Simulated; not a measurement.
# Cost against accuracy in the optics of InS (model structure)

Settings are changed, step by step, from a base run on InS (model structure). The cell was made here by substitution or stacking, whether or not such a phase is known.

Main program and level: unnamed code; DFT, PBE, plane-wave PAW, default files, scalar-relativistic, independent-particle optical response without local fields.

### 1. Set-up

The cell holds 4 atoms: 2 In and 2 S. Its edges and angles: a = 3.869 Å, b = 6.702 Å, c = 33.837 Å, α = 90.0°, β = 90.0°, γ = 30.0°. All Ga replaced by In in a single layer of GaS. Vacuum lies along c. The height across the vacuum is the one that the program set for its solve, not the one typed.

### 2. Relaxation

Spectra hang on bond lengths, so the cell is first brought to its minimum.

This step: DFT, PBE, plane-wave PAW, default files, scalar-relativistic, relaxation.

input.yaml reads:

```yaml
crystal:
  lattice:
    - [3.86927313, 0.0, 0.0]
    - [5.80390969, 3.35088882, 0.0]
    - [0.0, 0.0, 20.65]
  atoms:
    - { symbol: In, position: [0.0, 0.0, 0.56480998] }
    - { symbol: In, position: [0.0, 0.0, 0.43519002] }
    - { symbol: S, position: [0.0, 0.66666667, 0.6215187] }
    - { symbol: S, position: [0.0, 0.66666667, 0.3784813] }
  periodic: [true, true, false]
kpoints:
  mp_grid: { grid: [13, 13, 1] }
scf:
  occupations: { method: fermi_dirac, width: 0.05 }
hamiltonian:
  xc: pbe
  pseudopotentials: { kind: paw }
output:
  forces: true
  stress: true
relax:
  f_tol: 0.02
  max_steps: 50
  cell: {}
```

Started as:

```sh
$ dft run input.yaml --threads 4 --pin off --max-ram 8192MiB --backend cpu --events-out ev --progress --plain --runs-dir out
```

Numbers of over 12 decimals in the logs are rounded to 6 here.

Output:

```text
[...]
cell:  # Å, volume = 451.0671 Å³
    - [3.923345, 2.9270918767361428e-9, 0.0]
    - [5.885017, 3.397716, 0.0]
    - [0.0, 0.0, 33.83744462]
  atoms:
    - { symbol: In, position: [0.0, -3.70074342231036e-17, 0.346913] }
    - { symbol: In, position: [0.0, -3.70074342231036e-17, 0.263358] }
    - { symbol: S, position: [-4.440892098500626e-16, 0.666667, 0.381642] }
    - { symbol: S, position: [-4.440892098500626e-16, 0.666667, 0.228629] }
[key lines of the parts left out:]
SCF converged after 6 iterations
Free energy (F): -13001.944571 eV
Fermi energy:    -5.437617 eV
P = ½ c Tr σ = -0.0186 N/m
```

It took 23 s on 4 threads of Intel Xeon 6975P-C (Granite Rapids), shared host; peak memory 0.84 GiB.

With the open boundary the program solves in a cell lengthened to 33.8 Å along the normal; volumes below are of that cell.

The steps of the relaxation:

| step | energy less that of the first step (eV) | largest force component (eV/Å) | volume (Å³) |
| --- | --- | --- | --- |
| 1 | 0.0000 | 0.6285 | 438.72 |
| 2 | -0.0135 | 0.5579 | 445.69 |
| 3 | -0.0764 | 0.2137 | 447.87 |
| 4 | -0.0820 | 0.0322 | 451.61 |
| 5 | -0.0821 | 0.0372 | 451.50 |
| 6 | -0.0823 | 0.0022 | 451.07 |
| 7* | -0.0829 | 0.0021 | 451.07 |

Relaxation steps marked * repeat the geometry before them on a plane-wave basis chosen anew for their cell, so energy and pressure can jump there.

Forces are held to the 12 operations that the run works with; a distortion that breaks them can't arise in this run.

| cell as run | before | after | change |
| --- | --- | --- | --- |
| a (Å) | 3.869 | 3.923 | +1.4 % |
| b (Å) | 6.702 | 6.795 | +1.4 % |

The atoms that moved most (Å, along periodic axes as changes of fractional coordinates times the final cell, across vacuum about the mean position):

| atom | dx | dy | dz | length |
| --- | --- | --- | --- | --- |
| S4 | 0.000 | 0.000 | -0.079 | 0.079 |
| S3 | 0.000 | 0.000 | 0.079 | 0.079 |
| In1 | 0.000 | 0.000 | 0.075 | 0.075 |
| In2 | 0.000 | 0.000 | -0.075 | 0.075 |

The relaxed structure:

```xyz
4
Lattice="3.9233 0.0000 0.0000 5.8850 3.3977 0.0000 0.0000 0.0000 33.8374" Properties=species:S:1:pos:R:3
In    0.0000    0.0000   11.7386
In    0.0000    0.0000    8.9114
S     3.9233    2.2651   12.9138
S     3.9233    2.2651    7.7362
```

The relaxation ends with a largest force component of 0.0021 eV/Å.

### 3. Spectrum

With the density converged, the vertical transitions are summed over the zone.

This step: DFT, PBE, plane-wave PAW, default files, scalar-relativistic, independent-particle optical response without local fields.

input.yaml reads:

```yaml
crystal:
  lattice:
    - [3.9233446227, 2.9e-09, 0.0]
    - [5.8850169315, 3.3977161154, 0.0]
    - [0.0, 0.0, 20.18]
  atoms:
    - { symbol: In, position: [0.0, 0.0, 0.5700517149] }
    - { symbol: In, position: [0.0, 0.0, 0.4299482851] }
    - { symbol: S, position: [0.0, 0.6666666667, 0.6282851258] }
    - { symbol: S, position: [0.0, 0.6666666667, 0.3717148742] }
kpoints:
  mp_grid: { grid: [13, 13, 1] }
scf:
  occupations: { method: fixed }
hamiltonian:
  xc: pbe
  pseudopotentials: { kind: paw }
output:
  optics:
    e_range: [0, 12]
    de: 0.05
    sigma: 0.15
    nscf_kmesh: { grid: [24, 24, 1] }
    bands: { spectra_wanted_up_to: 12 }
```

Output:

```text
[...]
Crystal: 4 atoms, lattice volume = 269.008 Å³
Basis set: ecut = 420 eV, 5311 PW (Γ)
Bands: 23, of which v1, the nominal top of the filled ones, is band 19 counted from 1 (18 counted from 0)
[...]
k-points: 21 of 169 (time reversal used)
[...]
SCF 1 converged in 9 iterations: F = -13001.944687 eV  dr2 = 1.35e-12
[...]
SCF converged after 9 iterations
Free energy (F): -13001.944687 eV
[...]
Fermi energy:    -1.588435 eV
[...]
(head of the table of spectra)
# eps_inf(xx yy zz) = 3.615437 3.615437 3.776204
# eps_inf_bands = all
# eps_inf_summed_bands(xx yy zz) = 3.561627 3.561627 3.721501
# eps_inf_completed(xx yy zz) = 3.615437 3.615437 3.776204
# k_sum = mesh_cells
# eps2_relative_error = 0.0056
# eps_inf_relative_error = 0.0037
# f_sum_n_eff(xx yy zz) = 19.638515 19.638515 19.512201 of n_electrons = 38.000000
# f_sum_n_eff_momentum_only(xx yy zz) = 19.452786 19.452786 19.372511
# n_bands = 59
# n_bands_set_by = photon_energy
# valid_up_to_ev = 17.131815
# evaluated_top_ev = 33.800000
# all_electron_strengths = true
# band_completion = completed
# lanczos_steps = 9
# wanted_up_to_ev = 12.000000
# change_inside_cells = 0.0001 (estimated)
```

It took 50 s on 4 threads; peak memory 1.6 GiB; 2.9 min of CPU time.

Read-outs, printed or worked out from the files:

* static polarisability along x: 4.200 Å
* onset (0.5 % absorbance, or the direct gap if higher): 2.327 eV
* strongest absorbance peak: 4.755 eV
* peak absorbance: 24.89 %
* least direct gap on the mesh: 1.731 eV
* bands summed: 59
* spectra valid up to: 17.13 eV
* program's estimate of the k-sum error in Im epsilon: 0.56 %
* electrons in the f-sum: 19.64

The absorbance of the free sheet, E ∥ x or y has structure finer than the step of the table below, so its rows give means over 0.5 eV, whole bins alone (the curve runs from 0 to 12 eV). Peaks (eV: height): 3.55: 12.9, 4.75: 24.9, 6.75: 21.9, 9.50: 9.61.

Absorbance of the free sheet, E ∥ x or y against photon energy; means over each step:

| photon energy (eV) | absorbance of the free sheet, E ∥ x or y (%) |
| --- | --- |
| 1.5 | 0 |
| 2.0 | 0.0127 |
| 2.5 | 1.73 |
| 3.0 | 5.45 |
| 3.5 | 10.4 |
| 4.0 | 10.1 |
| 4.5 | 23.5 |
| 5.0 | 19.9 |
| 5.5 | 12.8 |
| 6.0 | 13.2 |
| 6.5 | 18.4 |
| 7.0 | 15.6 |
| 7.5 | 11.6 |
| 8.0 | 10.4 |
| 8.5 | 7.68 |
| 9.0 | 5.81 |
| 9.5 | 8.54 |
| 10.0 | 7.79 |
| 10.5 | 5.45 |
| 11.0 | 4.73 |
| 11.5 | 3.94 |

### 4. Scissors of 0.5 eV

A scissors shift moves all empty bands up rigidly, as a cheap stand-in for the quasiparticle correction.

input.yaml, as its differences from that of step 3:

```diff
@@ -22,2 +22,3 @@
     sigma: 0.15
+    scissors: 0.5
     nscf_kmesh: { grid: [24, 24, 1] }
```

Output:

```text
[...]
Crystal: 4 atoms, lattice volume = 269.008 Å³
Basis set: ecut = 420 eV, 5311 PW (Γ)
Bands: 23, of which v1, the nominal top of the filled ones, is band 19 counted from 1 (18 counted from 0)
[...]
k-points: 21 of 169 (time reversal used)
[...]
SCF 1 converged in 9 iterations: F = -13001.944687 eV  dr2 = 1.35e-12
[...]
SCF converged after 9 iterations
Free energy (F): -13001.944687 eV
[...]
Fermi energy:    -1.588435 eV
[...]
(head of the table of spectra)
# eps_inf(xx yy zz) = 3.371333 3.371333 3.472094
# eps_inf_bands = all
# eps_inf_summed_bands(xx yy zz) = 3.316806 3.316806 3.416604
# eps_inf_completed(xx yy zz) = 3.371333 3.371333 3.472094
# k_sum = mesh_cells
# eps2_relative_error = 0.0056
# eps_inf_relative_error = 0.0037
# f_sum_n_eff(xx yy zz) = 19.452450 19.452450 19.318161 of n_electrons = 38.000000
# f_sum_n_eff_momentum_only(xx yy zz) = 19.283507 19.283507 19.209783
# n_bands = 57
# n_bands_set_by = photon_energy
# valid_up_to_ev = 17.317910
# evaluated_top_ev = 34.200000
# all_electron_strengths = true
# band_completion = completed
# lanczos_steps = 9
# wanted_up_to_ev = 12.000000
# change_inside_cells = 0.0001 (estimated)
```

The job ended after 44 s (4 threads; peak memory 1.7 GiB; 2.8 min of CPU time).

Numbers from this step:

* static polarisability along x: 3.808 Å
* onset (0.5 % absorbance, or the direct gap if higher): 2.813 eV
* strongest absorbance peak: 5.254 eV
* peak absorbance: 26.69 %
* least direct gap on the mesh: 2.231 eV
* bands summed: 57
* spectra valid up to: 17.32 eV
* electrons in the f-sum: 19.45

The absorbance of the free sheet has structure finer than the step of the table below, so its rows give means over 0.5 eV, whole bins alone (the curve runs from 0 to 12 eV). Peaks (eV: height): base run 3.55: 12.9, 4.75: 24.9, 6.75: 21.9, 9.50: 9.61; scissors of 0.5 eV 4.05: 14.4, 5.25: 26.7, 7.25: 23.1, 10.00: 10.1.

The runs together. Table of absorbance of the free sheet by photon energy; means over each step:

| photon energy (eV) | base run (%) | scissors of 0.5 eV (%) |
| --- | --- | --- |
| 1.5 | 0 | 0 |
| 2.0 | 0.0127 | 0 |
| 2.5 | 1.73 | 0.0156 |
| 3.0 | 5.45 | 2.06 |
| 3.5 | 10.4 | 6.27 |
| 4.0 | 10.1 | 11.7 |
| 4.5 | 23.5 | 11.1 |
| 5.0 | 19.9 | 25.3 |
| 5.5 | 12.8 | 21.4 |
| 6.0 | 13.2 | 13.8 |
| 6.5 | 18.4 | 14.1 |
| 7.0 | 15.6 | 19.4 |
| 7.5 | 11.6 | 16.5 |
| 8.0 | 10.4 | 12.3 |
| 8.5 | 7.68 | 11.0 |
| 9.0 | 5.81 | 8.09 |
| 9.5 | 8.54 | 6.11 |
| 10.0 | 7.79 | 8.94 |
| 10.5 | 5.45 | 8.14 |
| 11.0 | 4.73 | 5.70 |
| 11.5 | 3.94 | 4.94 |

The static polarisability goes from 4.20 to 3.81 Å, the least direct gap goes from 1.73 to 2.23 eV, the onset goes from 2.33 to 2.81 eV and the strongest peak goes from 4.76 to 5.25 eV, at about the same cost.

### 5. Settings drawn wide

A setting or two is moved away from the usual value to see whether the spectrum cares.

input.yaml, as its differences from that of step 4:

```diff
@@ -13,3 +13,3 @@
 scf:
-  occupations: { method: fixed }
+  occupations: { method: gaussian, width: 0.15 }
 hamiltonian:
@@ -22,3 +22,2 @@
     sigma: 0.15
-    scissors: 0.5
     nscf_kmesh: { grid: [24, 24, 1] }
```

Output:

```text
[...]
Crystal: 4 atoms, lattice volume = 269.008 Å³
Basis set: ecut = 420 eV, 5311 PW (Γ)
Bands: 23, of which v1, the nominal top of the filled ones, is band 19 counted from 1 (18 counted from 0)
[...]
k-points: 21 of 169 (time reversal used)
[...]
SCF 1 converged in 9 iterations: F = -13001.944687 eV  dr2 = 8.60e-12
[...]
SCF converged after 9 iterations
Free energy (F): -13001.944687 eV
[...]
Fermi energy:    -0.744320 eV
[...]
(head of the table of spectra)
# eps_inf(xx yy zz) = 3.615437 3.615437 3.776205
# eps_inf_bands = all
# eps_inf_summed_bands(xx yy zz) = 3.561628 3.561628 3.721502
# eps_inf_completed(xx yy zz) = 3.615437 3.615437 3.776205
# k_sum = mesh_cells
# eps2_relative_error = 0.0056
# eps_inf_relative_error = 0.0037
# f_sum_n_eff(xx yy zz) = 19.638515 19.638515 19.512200 of n_electrons = 38.000000
# f_sum_n_eff_momentum_only(xx yy zz) = 19.452786 19.452786 19.372510
# n_bands = 59
# n_bands_set_by = photon_energy
# valid_up_to_ev = 17.131814
# evaluated_top_ev = 33.800000
# all_electron_strengths = true
# band_completion = completed
# lanczos_steps = 9
# wanted_up_to_ev = 12.000000
# change_inside_cells = 0.0001 (estimated)
```

Run time: 46 s. Hardware: 4 threads; peak memory 1.6 GiB; 2.8 min of CPU time.

Numbers from this step:

```
static polarisability along x                         : 4.200 Å
onset (0.5 % absorbance, or the direct gap if higher) : 2.327 eV
strongest absorbance peak                             : 4.755 eV
peak absorbance                                       : 24.89 %
least direct gap on the mesh                          : 1.731 eV
bands summed                                          : 59
spectra valid up to                                   : 17.13 eV
electrons in the f-sum                                : 19.64
```

The absorbance of the free sheet has structure finer than the step of the table below, so its rows give means over 0.5 eV, whole bins alone (the curve runs from 0 to 12 eV). Peaks (eV: height): base run 3.55: 12.9, 4.75: 24.9, 6.75: 21.9, 9.50: 9.61; settings drawn wide 3.55: 12.9, 4.75: 24.9, 6.75: 21.9, 9.50: 9.61.

The runs together. Table of absorbance of the free sheet by photon energy; means over each step:

| photon energy (eV) | base run (%) | settings drawn wide (%) |
| --- | --- | --- |
| 1.5 | 0 | 0 |
| 2.0 | 0.0127 | 0.0127 |
| 2.5 | 1.73 | 1.73 |
| 3.0 | 5.45 | 5.45 |
| 3.5 | 10.4 | 10.4 |
| 4.0 | 10.1 | 10.1 |
| 4.5 | 23.5 | 23.5 |
| 5.0 | 19.9 | 19.9 |
| 5.5 | 12.8 | 12.8 |
| 6.0 | 13.2 | 13.2 |
| 6.5 | 18.4 | 18.4 |
| 7.0 | 15.6 | 15.6 |
| 7.5 | 11.6 | 11.6 |
| 8.0 | 10.4 | 10.4 |
| 8.5 | 7.68 | 7.68 |
| 9.0 | 5.81 | 5.81 |
| 9.5 | 8.54 | 8.54 |
| 10.0 | 7.79 | 7.79 |
| 10.5 | 5.45 | 5.45 |
| 11.0 | 4.73 | 4.73 |
| 11.5 | 3.94 | 3.94 |

The static polarisability stays at 4.20 Å, the least direct gap stays at 1.73 eV, the onset stays at 2.33 eV and the strongest peak stays at 4.76 eV, at about the same cost.

### 6. The ladder

Times are for 4 threads of Intel Xeon 6975P-C (Granite Rapids), shared host. The series side by side:

| no. | run | least direct gap on the mesh (eV) | static polarisability along x (Å) | onset (0.5 % absorbance, or the direct gap if higher) (eV) | strongest absorbance peak (eV) | time | memory (GiB) |
| --- | --- | --- | --- | --- | --- | --- | --- |
| 1 | spectrum | 1.731 | 4.200 | 2.327 | 4.755 | 50 s | 1.6 |
| 2 | scissors of 0.5 eV | 2.231 | 3.808 | 2.813 | 5.254 | 44 s | 1.7 |
| 3 | settings drawn wide | 1.731 | 4.200 | 2.327 | 4.755 | 46 s | 1.6 |

### 7. Outcome

```json
{
  "static polarisability along x": "4.20 Å",
  "onset (0.5 % absorbance, or the direct gap if higher)": "2.33 eV",
  "strongest absorbance peak": "4.76 eV",
  "peak absorbance": "24.9 %"
}
```

**Reading.** The static polarisability moves most in “scissors of 0.5 eV” (-9 %). It changes by under 1 % in “settings drawn wide”. The absorbance passes 0.5 % only at 2.33 eV, 0.60 eV above the least direct gap: the lowest transitions are weak or forbidden for this polarisation, or few states take part. Across the runs of step 6 the least direct gap on the mesh runs from 1.73 eV (settings drawn wide) to 2.23 eV (scissors of 0.5 eV). Excitons and phonon-assisted transitions are missing, and so are local fields; PBE gaps are as a rule too small, which pulls the onset down and the polarisability up. In the base run ε includes the program's bounded estimate of what the bands above those summed add. Spin-orbit coupling is left out although heavy atoms are present. In the base run the cell is 20.2 Å high, and the in-plane polarisability is (ε − 1) times that height over 4π; a run in another cell uses its own height. Besides steps told in other documents, this task had 1 step that the program refused or didn't finish; those not told in a step above aren't shown.

[Logs are printed without paths, hosts, clocks, repeated set-up lines and the standing remarks that a program may print on its own settings, such as how far it seeks lower states.]

[Hosts, paths, dates, database ids (printed as entryN), source tags and the programs' standing remarks are cut or masked in the printed files.]
